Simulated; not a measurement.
**Mg_B in BP (F-43m), charge −1**

Wanted: the geometry of Mg_B at charge −1 in BP (F-43m), and the states that it brings. We take a cell of 54 host atoms with 1 B taken out and 1 Mg put in.

Method: plane-wave PAW DFT, r2SCAN; relaxation and single points of a defect supercell at fixed charge in a uniform background.

### Step 1. The structure

The cell holds 54 atoms: 26 B, 27 P and 1 Mg. Its edges and angles: a = 9.623 Å, b = 9.623 Å, c = 9.623 Å, α = 60.0°, β = 60.0°, γ = 60.0°. It derives from BP (space group F-43m). Nearest the centre at fractional (0.667, 0.333, 0.667): Mg47 at 0.00 Å, P22 at 1.96 Å, P40 at 1.96 Å, P24 at 1.96 Å, P28 at 1.96 Å, B41 at 3.21 Å, B35 at 3.21 Å, B29 at 3.21 Å. The cell carries charge −1.

Screening for the image-charge correction: ε∞ = 9.31, ε0 = 9.42, computed on the host (DFPT, PBEsol, on the r2SCAN cell), and a cell off the functional's own equilibrium shifts the ionic part.

The cell's shortest repeat is 9.6 Å.

### Step 2. Relaxing the atoms, r2SCAN

Each atom starts 0.05 Å or so off its site in a random direction: a symmetric start keeps its symmetry, and would miss off-centre moves and Jahn–Teller distortions. Forces are taken on a 2×2×2 shifted mesh. The cell holds 1 electron more than the neutral one, with a uniform background that keeps it neutral on the whole.

Input file qm1.relax/input.yaml:

```yaml
crystal:
  lattice:
    - [0.0, 6.80455623, 6.80455623]
    - [6.80455623, 0.0, 6.80455623]
    - [6.80455623, 6.80455623, 0.0]
  atoms:
    - { symbol: B, position: [0.0, 0.0, 0.0] }
    - { symbol: P, position: [0.25, 0.25, 0.25] }
    - { symbol: B, position: [0.0, 0.0, 0.33333333] }
    - { symbol: P, position: [0.25, 0.25, 0.58333333] }
    - { symbol: B, position: [0.0, 0.0, 0.66666667] }
    - { symbol: P, position: [0.25, 0.25, 0.91666667] }
    - { symbol: B, position: [0.0, 0.33333333, 0.0] }
    - { symbol: P, position: [0.25, 0.58333333, 0.25] }
    - { symbol: B, position: [0.0, 0.33333333, 0.33333333] }
    - { symbol: P, position: [0.25, 0.58333333, 0.58333333] }
    - { symbol: B, position: [0.0, 0.33333333, 0.66666667] }
    - { symbol: P, position: [0.25, 0.58333333, 0.91666667] }
    - { symbol: B, position: [0.0, 0.66666667, 0.0] }
    - { symbol: P, position: [0.25, 0.91666667, 0.25] }
    - { symbol: B, position: [0.0, 0.66666667, 0.33333333] }
    - { symbol: P, position: [0.25, 0.91666667, 0.58333333] }
    - { symbol: B, position: [0.0, 0.66666667, 0.66666667] }
    - { symbol: P, position: [0.25, 0.91666667, 0.91666667] }
    - { symbol: B, position: [0.33333333, 0.0, 0.0] }
    - { symbol: P, position: [0.58333333, 0.25, 0.25] }
    - { symbol: B, position: [0.33333333, 0.0, 0.33333333] }
    - { symbol: P, position: [0.58333333, 0.25, 0.58333333] }
    - { symbol: B, position: [0.33333333, 0.0, 0.66666667] }
    - { symbol: P, position: [0.58333333, 0.25, 0.91666667] }
    - { symbol: B, position: [0.33333333, 0.33333333, 0.0] }
    - { symbol: P, position: [0.58333333, 0.58333333, 0.25] }
    - { symbol: B, position: [0.33333333, 0.33333333, 0.33333333] }
    - { symbol: P, position: [0.58333333, 0.58333333, 0.58333333] }
    - { symbol: B, position: [0.33333333, 0.33333333, 0.66666667] }
    - { symbol: P, position: [0.58333333, 0.58333333, 0.91666667] }
    - { symbol: B, position: [0.33333333, 0.66666667, 0.0] }
    - { symbol: P, position: [0.58333333, 0.91666667, 0.25] }
    - { symbol: B, position: [0.33333333, 0.66666667, 0.33333333] }
    - { symbol: P, position: [0.58333333, 0.91666667, 0.58333333] }
    - { symbol: B, position: [0.33333333, 0.66666667, 0.66666667] }
    - { symbol: P, position: [0.58333333, 0.91666667, 0.91666667] }
    - { symbol: B, position: [0.66666667, 0.0, 0.0] }
    - { symbol: P, position: [0.91666667, 0.25, 0.25] }
    - { symbol: B, position: [0.66666667, 0.0, 0.33333333] }
    - { symbol: P, position: [0.91666667, 0.25, 0.58333333] }
    - { symbol: B, position: [0.66666667, 0.0, 0.66666667] }
    - { symbol: P, position: [0.91666667, 0.25, 0.91666667] }
    - { symbol: B, position: [0.66666667, 0.33333333, 0.0] }
    - { symbol: P, position: [0.91666667, 0.58333333, 0.25] }
    - { symbol: B, position: [0.66666667, 0.33333333, 0.33333333] }
    - { symbol: P, position: [0.91666667, 0.58333333, 0.58333333] }
    - { symbol: Mg, position: [0.66666667, 0.33333333, 0.66666667] }
    - { symbol: P, position: [0.91666667, 0.58333333, 0.91666667] }
    - { symbol: B, position: [0.66666667, 0.66666667, 0.0] }
    - { symbol: P, position: [0.91666667, 0.91666667, 0.25] }
    - { symbol: B, position: [0.66666667, 0.66666667, 0.33333333] }
    - { symbol: P, position: [0.91666667, 0.91666667, 0.58333333] }
    - { symbol: B, position: [0.66666667, 0.66666667, 0.66666667] }
    - { symbol: P, position: [0.91666667, 0.91666667, 0.91666667] }
  host:
    repeats: [3, 3, 3]
    atoms:
      - { symbol: B, position: [0.0, 0.0, 0.0] }
      - { symbol: P, position: [0.75, 0.75, 0.75] }
total_charge: -1
basis:
  ecutwfc: 500
  xc_grid: 2
hamiltonian:
  xc: r2scan
  pseudopotentials: { kind: paw, paw: { folder: soft_1 } }
kpoints:
  mp_grid: { grid: [2, 2, 2], shift: [0.5, 0.5, 0.5] }
scf:
  occupations: { method: fixed }
  max_iter: 80
output:
  forces: true
  charged_corrections:
    epsilon: 9.31
    static_epsilon: 9.42
    defect_position: [0.666667, 0.333333, 0.666667]
relax:
  f_tol: 0.02
  max_steps: 80
  random_displacement: { amplitude: 0.05, seed: 8130 }
checkpoint:
  write: "../qm1.relax.run"
  compress: false
  write_wavefunctions: true
  write_every: 100000
```

Started as:

```bash
$ dft run input.yaml --threads 4 --pin off --max-ram 7536MiB --backend cpu --events-out ev --progress --plain --runs-dir out
```

Numbers of over 12 decimals in the logs are rounded to 6 here.

What it wrote:

```text
[... repeated set-up lines and file paths are left out, and long positions are rounded to six places ...]
Engine: dft, aarch64-unknown-linux-gnu
Pseudopotentials: kind: paw
Pseudopotential: B, paw, valence charge 3, recommended cutoff 500 eV (meta_gga), soft_1/B.paw
Pseudopotential: P, paw, valence charge 5, recommended cutoff 500 eV (meta_gga), soft_1/P.paw
Pseudopotential: Mg, paw, valence charge 10, recommended cutoff 500 eV (meta_gga), soft_1/Mg.paw
Functional definition: r2SCAN
  parameter k0 = 0.174
  parameter k1 = 0.065
  parameter a1 = 4.9479
  exchange = r2scan_x(k0 = k0, k1 = k1, a1 = a1)
  correlation = r2scan_c
Crystal: 54 atoms, lattice volume = 630.129 Å³
Basis set: ecut = 500 eV, 16049 PW (Γ), exchange–correlation on 144×144×144 points (8 copies of the dense FFT grid, shifted against one another)
Bands: 166, of which v1, the nominal top of the filled ones, is band 112 counted from 1 (111 counted from 0)
Symmetry: 1 space group operations
k-points: 4 of 8 (time reversal used)
Non-local potential: B, projectors of the file, l = 0: 2, l = 1: 2, l = 2: 1
Non-local potential: P, projectors of the file, l = 0: 2, l = 1: 2, l = 2: 1
Non-local potential: Mg, projectors of the file, l = 0: 3, l = 1: 2, l = 2: 1
PAW form: soft (Blöchl's): semilocal exchange-correlation on the pseudo side does not see the compensation charge
PAW frozen core: B, regenerated for the run's functional (the file was generated under x = pbe(κ = 0.804, μ = 0.219515), c = pbe(β = 0.066725))
PAW frozen core: P, regenerated for the run's functional (the file was generated under x = pbe(κ = 0.804, μ = 0.219515), c = pbe(β = 0.066725))
PAW frozen core: Mg, regenerated for the run's functional (the file was generated under x = pbe(κ = 0.804, μ = 0.219515), c = pbe(β = 0.066725))
PAW one-centre angular grid: B, 302 points (default); XC on 223 of its mesh's 2233 points in the sphere
PAW one-centre angular grid: P, 302 points (default); XC on 160 Gauss nodes
PAW one-centre angular grid: Mg, 302 points (default); XC on 224 Gauss nodes
Initial density: superposition of atomic densities (chi_scale 0.1, normalization cell, long waves kept (reshape's long-wave potential 0.14 eV rms))
Initial wavefunctions: pseudopotential atomic-orbital guess
Functional: x = r2scan, c = r2scan; τ floored in thin density (d = 2e-4 eV/Å³)
SCF iter   1: F=—  HF=-26512.137317 eV  |F-HF|=—  |Δ(HF+E_count)|=         —  Δρ=8.60e-2  dr2=5.43e1  dr2_τ=5.63e0  ethr=3.10e-3  ⟨swp⟩=6.8  Hψ=2525  notcnv=0  defer=202
preconditioner: auto → Resta (q_TF=auto, 2.296 Å⁻¹)  ε∞=4.5  [insulator: Δε(μ)=1.969 eV  Ē_g=11.653 eV  n_scr=136 (ndim 8)  ℏωp=21.7 eV  f_vac=0.000  ε∞_Penn≈4.5]
SCF iter   2: F=—  HF=-26502.080370 eV  |F-HF|=—  |Δ(HF+E_count)|=    1.01e1  Δρ=4.32e-2  dr2=1.21e1  dr2_τ=2.26e-1  ethr=3.10e-3  ⟨swp⟩=3.8  Hψ=1208  notcnv=0  defer=202
SCF iter   3: F=—  HF=-26500.768399 eV  |F-HF|=—  |Δ(HF+E_count)|=    1.31e0  Δρ=8.35e-3  dr2=4.89e-1  dr2_τ=1.64e-2  ethr=3.10e-3  ⟨swp⟩=3.5  Hψ=1046  notcnv=0  defer=202
SCF iter   4: F=—  HF=-26500.791716 eV  |F-HF|=—  |Δ(HF+E_count)|=   2.33e-2  Δρ=1.53e-3  dr2=1.66e-2  dr2_τ=1.11e-3  ethr=2.18e-4  ⟨swp⟩=2.8  Hψ=1110  notcnv=0  defer=205
SCF iter   5: F=—  HF=-26500.794794 eV  |F-HF|=—  |Δ(HF+E_count)|=   3.08e-3  Δρ=4.65e-4  dr2=8.76e-4  dr2_τ=7.24e-5  ethr=7.39e-6  ⟨swp⟩=4.5  Hψ=1111  notcnv=0  defer=208
SCF iter   6: F=—  HF=-26500.795119 eV  |F-HF|=—  |Δ(HF+E_count)|=   3.25e-4  Δρ=6.85e-5  dr2=2.86e-5  dr2_τ=2.80e-6  ethr=3.91e-7  ⟨swp⟩=2.0  Hψ=928  notcnv=0  defer=208
SCF iter   7: F=-26500.795123 eV  HF=-26500.795123 eV  |F-HF|=8.12e-7  |Δ(HF+E_count)|=   4.13e-6  Δρ=1.41e-5  dr2=1.74e-6  dr2_τ=1.08e-7  ethr=4.46e-9  ⟨swp⟩=5.2  Hψ=2145  notcnv=0
SCF 1 converged in 7 iterations: F = -26500.795123 eV  dr2 = 1.74e-6
  greatest PAW one-centre occupation: 1.000 electrons in one spin orbital (limit 2), on the Mg atom at site 46 (counted from 0), in its partial waves of l = 1
relax step   1: F+E_penalty+E_count = -26500.79512256 eV  Δ(F+E_penalty+E_count) = +0.000e0 eV  max|allowed force component| = 5.670e0 eV/Å  Δτ_max = 0.0000 Å  (7 SCF iters, dr2 threshold 1.00e-5 eV, accepted)
[... the SCF cycles and remarks between the steps are left out from here to the last step ...]
relax step   2: F+E_penalty+E_count = -26505.22726529 eV  Δ(F+E_penalty+E_count) = -4.432e0 eV  max|allowed force component| = 1.475e0 eV/Å  Δτ_max = 0.1964 Å  (5 SCF iters, dr2 threshold 1.00e-4 eV, accepted)
relax step   3: F+E_penalty+E_count = -26505.84362425 eV  Δ(F+E_penalty+E_count) = -6.164e-1 eV  max|allowed force component| = 7.448e-1 eV/Å  Δτ_max = 0.2000 Å  (5 SCF iters, dr2 threshold 1.00e-4 eV, accepted)
relax step   4: F+E_penalty+E_count = -26505.99679658 eV  Δ(F+E_penalty+E_count) = -1.532e-1 eV  max|allowed force component| = 6.342e-2 eV/Å  Δτ_max = 0.1304 Å  (5 SCF iters, dr2 threshold 3.76e-5 eV, accepted)
relax step   5: F+E_penalty+E_count = -26505.99792279 eV  Δ(F+E_penalty+E_count) = -1.126e-3 eV  max|allowed force component| = 2.059e-2 eV/Å  Δτ_max = 0.0125 Å  (5 SCF iters, accepted)
SCF iter   1: F=—  HF=-26505.998127 eV  |F-HF|=—  |Δ(HF+E_count)|=         —  Δρ=1.59e-4  dr2=1.07e-4  dr2_τ=1.05e-4  ethr=4.56e-7  ⟨swp⟩=5.0  Hψ=1326  notcnv=0  defer=208
SCF iter   2: F=—  HF=-26505.998211 eV  |F-HF|=—  |Δ(HF+E_count)|=   8.40e-5  Δρ=9.21e-5  dr2=3.13e-5  dr2_τ=6.02e-7  ethr=4.79e-8  ⟨swp⟩=2.0  Hψ=1144  notcnv=0  defer=207
SCF iter   3: F=—  HF=-26505.998001 eV  |F-HF|=—  |Δ(HF+E_count)|=   2.10e-4  Δρ=8.91e-6  dr2=3.21e-7  dr2_τ=3.31e-8  ethr=1.40e-8  ⟨swp⟩=2.0  Hψ=929  notcnv=0  defer=201
SCF iter   4: F=-26505.998001 eV  HF=-26505.998001 eV  |F-HF|=1.44e-8  |Δ(HF+E_count)|=   1.95e-7  Δρ=2.38e-6  dr2=2.61e-8  dr2_τ=7.02e-10  ethr=4.46e-11  ⟨swp⟩=6.0  Hψ=2212  notcnv=0
SCF 6 converged in 4 iterations: F = -26505.998001 eV  dr2 = 2.61e-8
relax step   6: F+E_penalty+E_count = -26505.99800089 eV  Δ(F+E_penalty+E_count) = -7.810e-5 eV  max|allowed force component| = 6.112e-3 eV/Å  Δτ_max = 0.0033 Å  (4 SCF iters, accepted)
NSCF: frozen V_eff on 4 k-points
the band table was solved once a step of the walk had ended and its energy, with any forces and stress, was formed, with the checks that follow a solve (3940 applications of the Hamiltonian). They found nothing against the state; [...]
iter 1 solved again at ethr=1.17e-11 eV; its pass at ethr=3.10e-3 eV (dr2=2.61e-8 eV) is discarded
SCF iter   1: F=—  HF=-26505.998001 eV  |F-HF|=—  |Δ(HF+E_count)|=         —  Δρ=2.38e-6  dr2=2.61e-8  dr2_τ=7.02e-10  ethr=1.17e-11  ⟨swp⟩=1.0  Hψ=1844  notcnv=0
SCF iter   2: F=-26505.998001 eV  HF=-26505.998001 eV  |F-HF|=6.93e-9  |Δ(HF+E_count)|=   1.05e-8  Δρ=1.47e-6  dr2=1.00e-8  dr2_τ=1.60e-10  ethr=1.17e-11  ⟨swp⟩=3.8  Hψ=1576  notcnv=0
SCF 7 converged in 2 iterations: F = -26505.998001 eV  dr2 = 1.00e-8
NSCF: frozen V_eff on 4 k-points
the band table was solved once a step of the walk had ended and its energy, with any forces and stress, was formed, with the checks that follow a solve (2472 applications of the Hamiltonian). They found nothing against the state; [...]
SCF converged after 2 iterations
Free energy (F): -26505.998001 eV
Harris-Foulkes:  -26505.998001 eV  (|F-HF|=6.93e-9)
Internal energy: -26505.998001 eV  (E = F + TS)
E sigma→0 (E₀):  -26505.998001 eV
Fermi energy:    9.738491 eV
--- Per-component energies (eV) ---
  E_band       = 221.121632
  E_kinetic    = 3326.073903
  E_local      = -3482.528574  (includes V_loc(G=0)·N_el)
  E_nonlocal   = 1244.449107
  E_hartree    = 1146.340461
  E_xc         = -2754.833104
  E_vxc        = -2966.853131  (∫ρ·V_xc dr)
  E_paw        = -17656.297428  (= ΣΔE_a)
  E_vpaw       = -327.770481  (= ΣTr[D̂ρ^β])
  E_aug_tail   = -0.000011  (compensation charges beyond the density's cutoff)
  E_vtau       = 135.069910  (kinetic-family band-sum trace: ∫τ·v_τ [+ j·A + Jᵃ·Aᵃ] dr)
  E_ewald      = -8326.243908
  E_core_change = -2.958447  (= ΣΔE_core)
  E_smearing   = -0.000000  (= −TS)
  E_closure    = -0.000000  (closes the sum)
  E_deformation_potential = -16.416226  (in the stress; not in F)
  Σ components = -26505.998001   (vs F -26505.998001, Δ=0.00e0)
--- Forces (eV/Å), atoms counted from 1 ---
  atom   1  B     -0.00137919     0.00063852    -0.00139423
  atom   2  P      0.00101689     0.00113056     0.00049131
  [... 19 atoms left out ...]
  atom  22  P      0.00245032    -0.00521967     0.00216250
  [... 1 atom left out ...]
  atom  24  P      0.00545315    -0.00486138     0.00240870
  atom  25  B     -0.00138788     0.00130580    -0.00263652
  [... 2 atoms left out ...]
  atom  28  P     -0.00029692    -0.00469236    -0.00028397
  atom  29  B     -0.00203487     0.00116332    -0.00282867
  [... 5 atoms left out ...]
  atom  35  B     -0.00417600     0.00434941     0.00441248
  [... 4 atoms left out ...]
  atom  40  P      0.00267741    -0.00468748     0.00503974
  atom  41  B     -0.00246334     0.00434383    -0.00177847
  [... 3 atoms left out ...]
  atom  45  B     -0.00300339     0.00182465    -0.00083712
  [... 1 atom left out ...]
  atom  47  Mg    -0.00101835     0.00162266    -0.00055848
  [... 7 atoms left out ...]
  max |Σ_I F_I| component: 5.36e-3 eV/Å
--- Charged-cell corrections in eV (Makov–Payne, q = -1.000 e, ε = 9.420) ---
  F (periodic)     = -26505.998001  (uncorrected; the corrections below are reported, never added to it)
  E_corr1          = +0.257494  (monopole, q²α_M/2εL)
  F Makov-Payne    = -26505.740507  (F + E_corr1; no measured alignment; for a localised charge, not one spread in a band: unchecked)
  no potential alignment in this run, which stands beside a crystal: run the host's input off dft write-host-input, and read the two finished runs by dft place-levels (neither reads a slab, a wire or a sheet, whose cell leaves a vacuum)
--- Band table (eV) ---
  k-point 0: bands = ["-66.9583", "-32.0834", "-32.0819", "-32.0818", [... 158 left out ...] "15.6870", "15.8460", "15.8465", "16.0401"]
  k-point 1: bands = ["-66.9583", "-32.0834", "-32.0819", "-32.0818", [... 158 left out ...] "15.6752", "15.8360", "15.8897", "15.9166"]
  [... further k-points left out ...]
--- Relaxed structure (6 steps of the walk, 6 accepted, 0 SCFs on fresh bases) ---
  F+E_penalty+E_count = -26505.99800089 eV   max|allowed force component| = 6.112e-3 eV/Å
  atoms:
    - { symbol: B, position: [-0.000622, 0.001264, 0.000689] }
    - { symbol: P, position: [0.247681, 0.252951, 0.249011] }
    [... 19 atoms left out ...]
    - { symbol: P, position: [0.571516, 0.240068, 0.572836] }
    [... 1 atom left out ...]
    - { symbol: P, position: [0.571194, 0.239713, 0.951771] }
    - { symbol: B, position: [0.328977, 0.334116, 0.005472] }
    [... 2 atoms left out ...]
    - { symbol: P, position: [0.571133, 0.619170, 0.572454] }
    - { symbol: B, position: [0.329297, 0.333964, 0.666656] }
    [... 5 atoms left out ...]
    - { symbol: B, position: [0.328899, 0.672819, 0.666833] }
    [... 4 atoms left out ...]
    - { symbol: P, position: [0.950384, 0.239738, 0.572535] }
    - { symbol: B, position: [0.665345, -0.002103, 0.666663] }
    [... 3 atoms left out ...]
    - { symbol: B, position: [0.665335, 0.333962, 0.330622] }
    [... 1 atom left out ...]
    - { symbol: Mg, position: [0.666203, 0.335041, 0.667605] }
    [... 7 atoms left out ...]
```

It took 2.6 min on 4 threads of Arm Neoverse V2, shared host; peak memory 3 GiB.

Step by step:

```csv
step,energy less that of the first step (eV),largest force component (eV/Å)
1,0.0000,5.6696
2,-4.4321,1.4751
3,-5.0485,0.7448
4,-5.2017,0.0634
5,-5.2028,0.0206
6,-5.2029,0.0061
```

The atoms that moved most (Å, from the sites as typed, ahead of the random displacement, the mean shift of all atoms taken out):

```csv
atom,dx,dy,dz,length
P28,0.156,-0.157,0.156,0.271
P24,0.155,0.156,-0.157,0.271
P40,-0.157,0.156,0.155,0.270
P22,-0.152,-0.152,-0.152,0.264
B53,0.030,-0.008,0.030,0.043
B51,0.007,-0.029,0.030,0.042
B35,0.030,-0.029,0.007,0.042
B43,0.029,0.029,-0.008,0.042
```

The largest force component ends at 0.0061 eV/Å, within the tolerance of 0.02 eV/Å. The energy fell by 5.20 eV, counted from the randomly displaced start.

Neighbours of Mg47 at the end:

```csv
atom,distance (Å)
P28,2.232
P24,2.233
P40,2.233
P22,2.235
B53,3.244
B43,3.244
B11,3.244
B35,3.248
B25,3.248
B51,3.249
B9,3.249
B37,3.250
B5,3.250
B29,3.252
B45,3.252
B41,3.253
```

[end of part 1 of 2]

[Logs are printed without paths, hosts, clocks, repeated set-up lines and the standing remarks that a program may print on its own settings, such as how far it seeks lower states.]

[Hosts, paths, dates, database ids (printed as entryN), source tags and the programs' standing remarks are cut or masked in the printed files.]

[A defect's name tells the site on which it was built; relaxed atoms can leave that site.]

[For some hosts the program warned that the k-mesh of the response run may be too coarse for force constants and the static dielectric constant; such warnings are not shown here.]
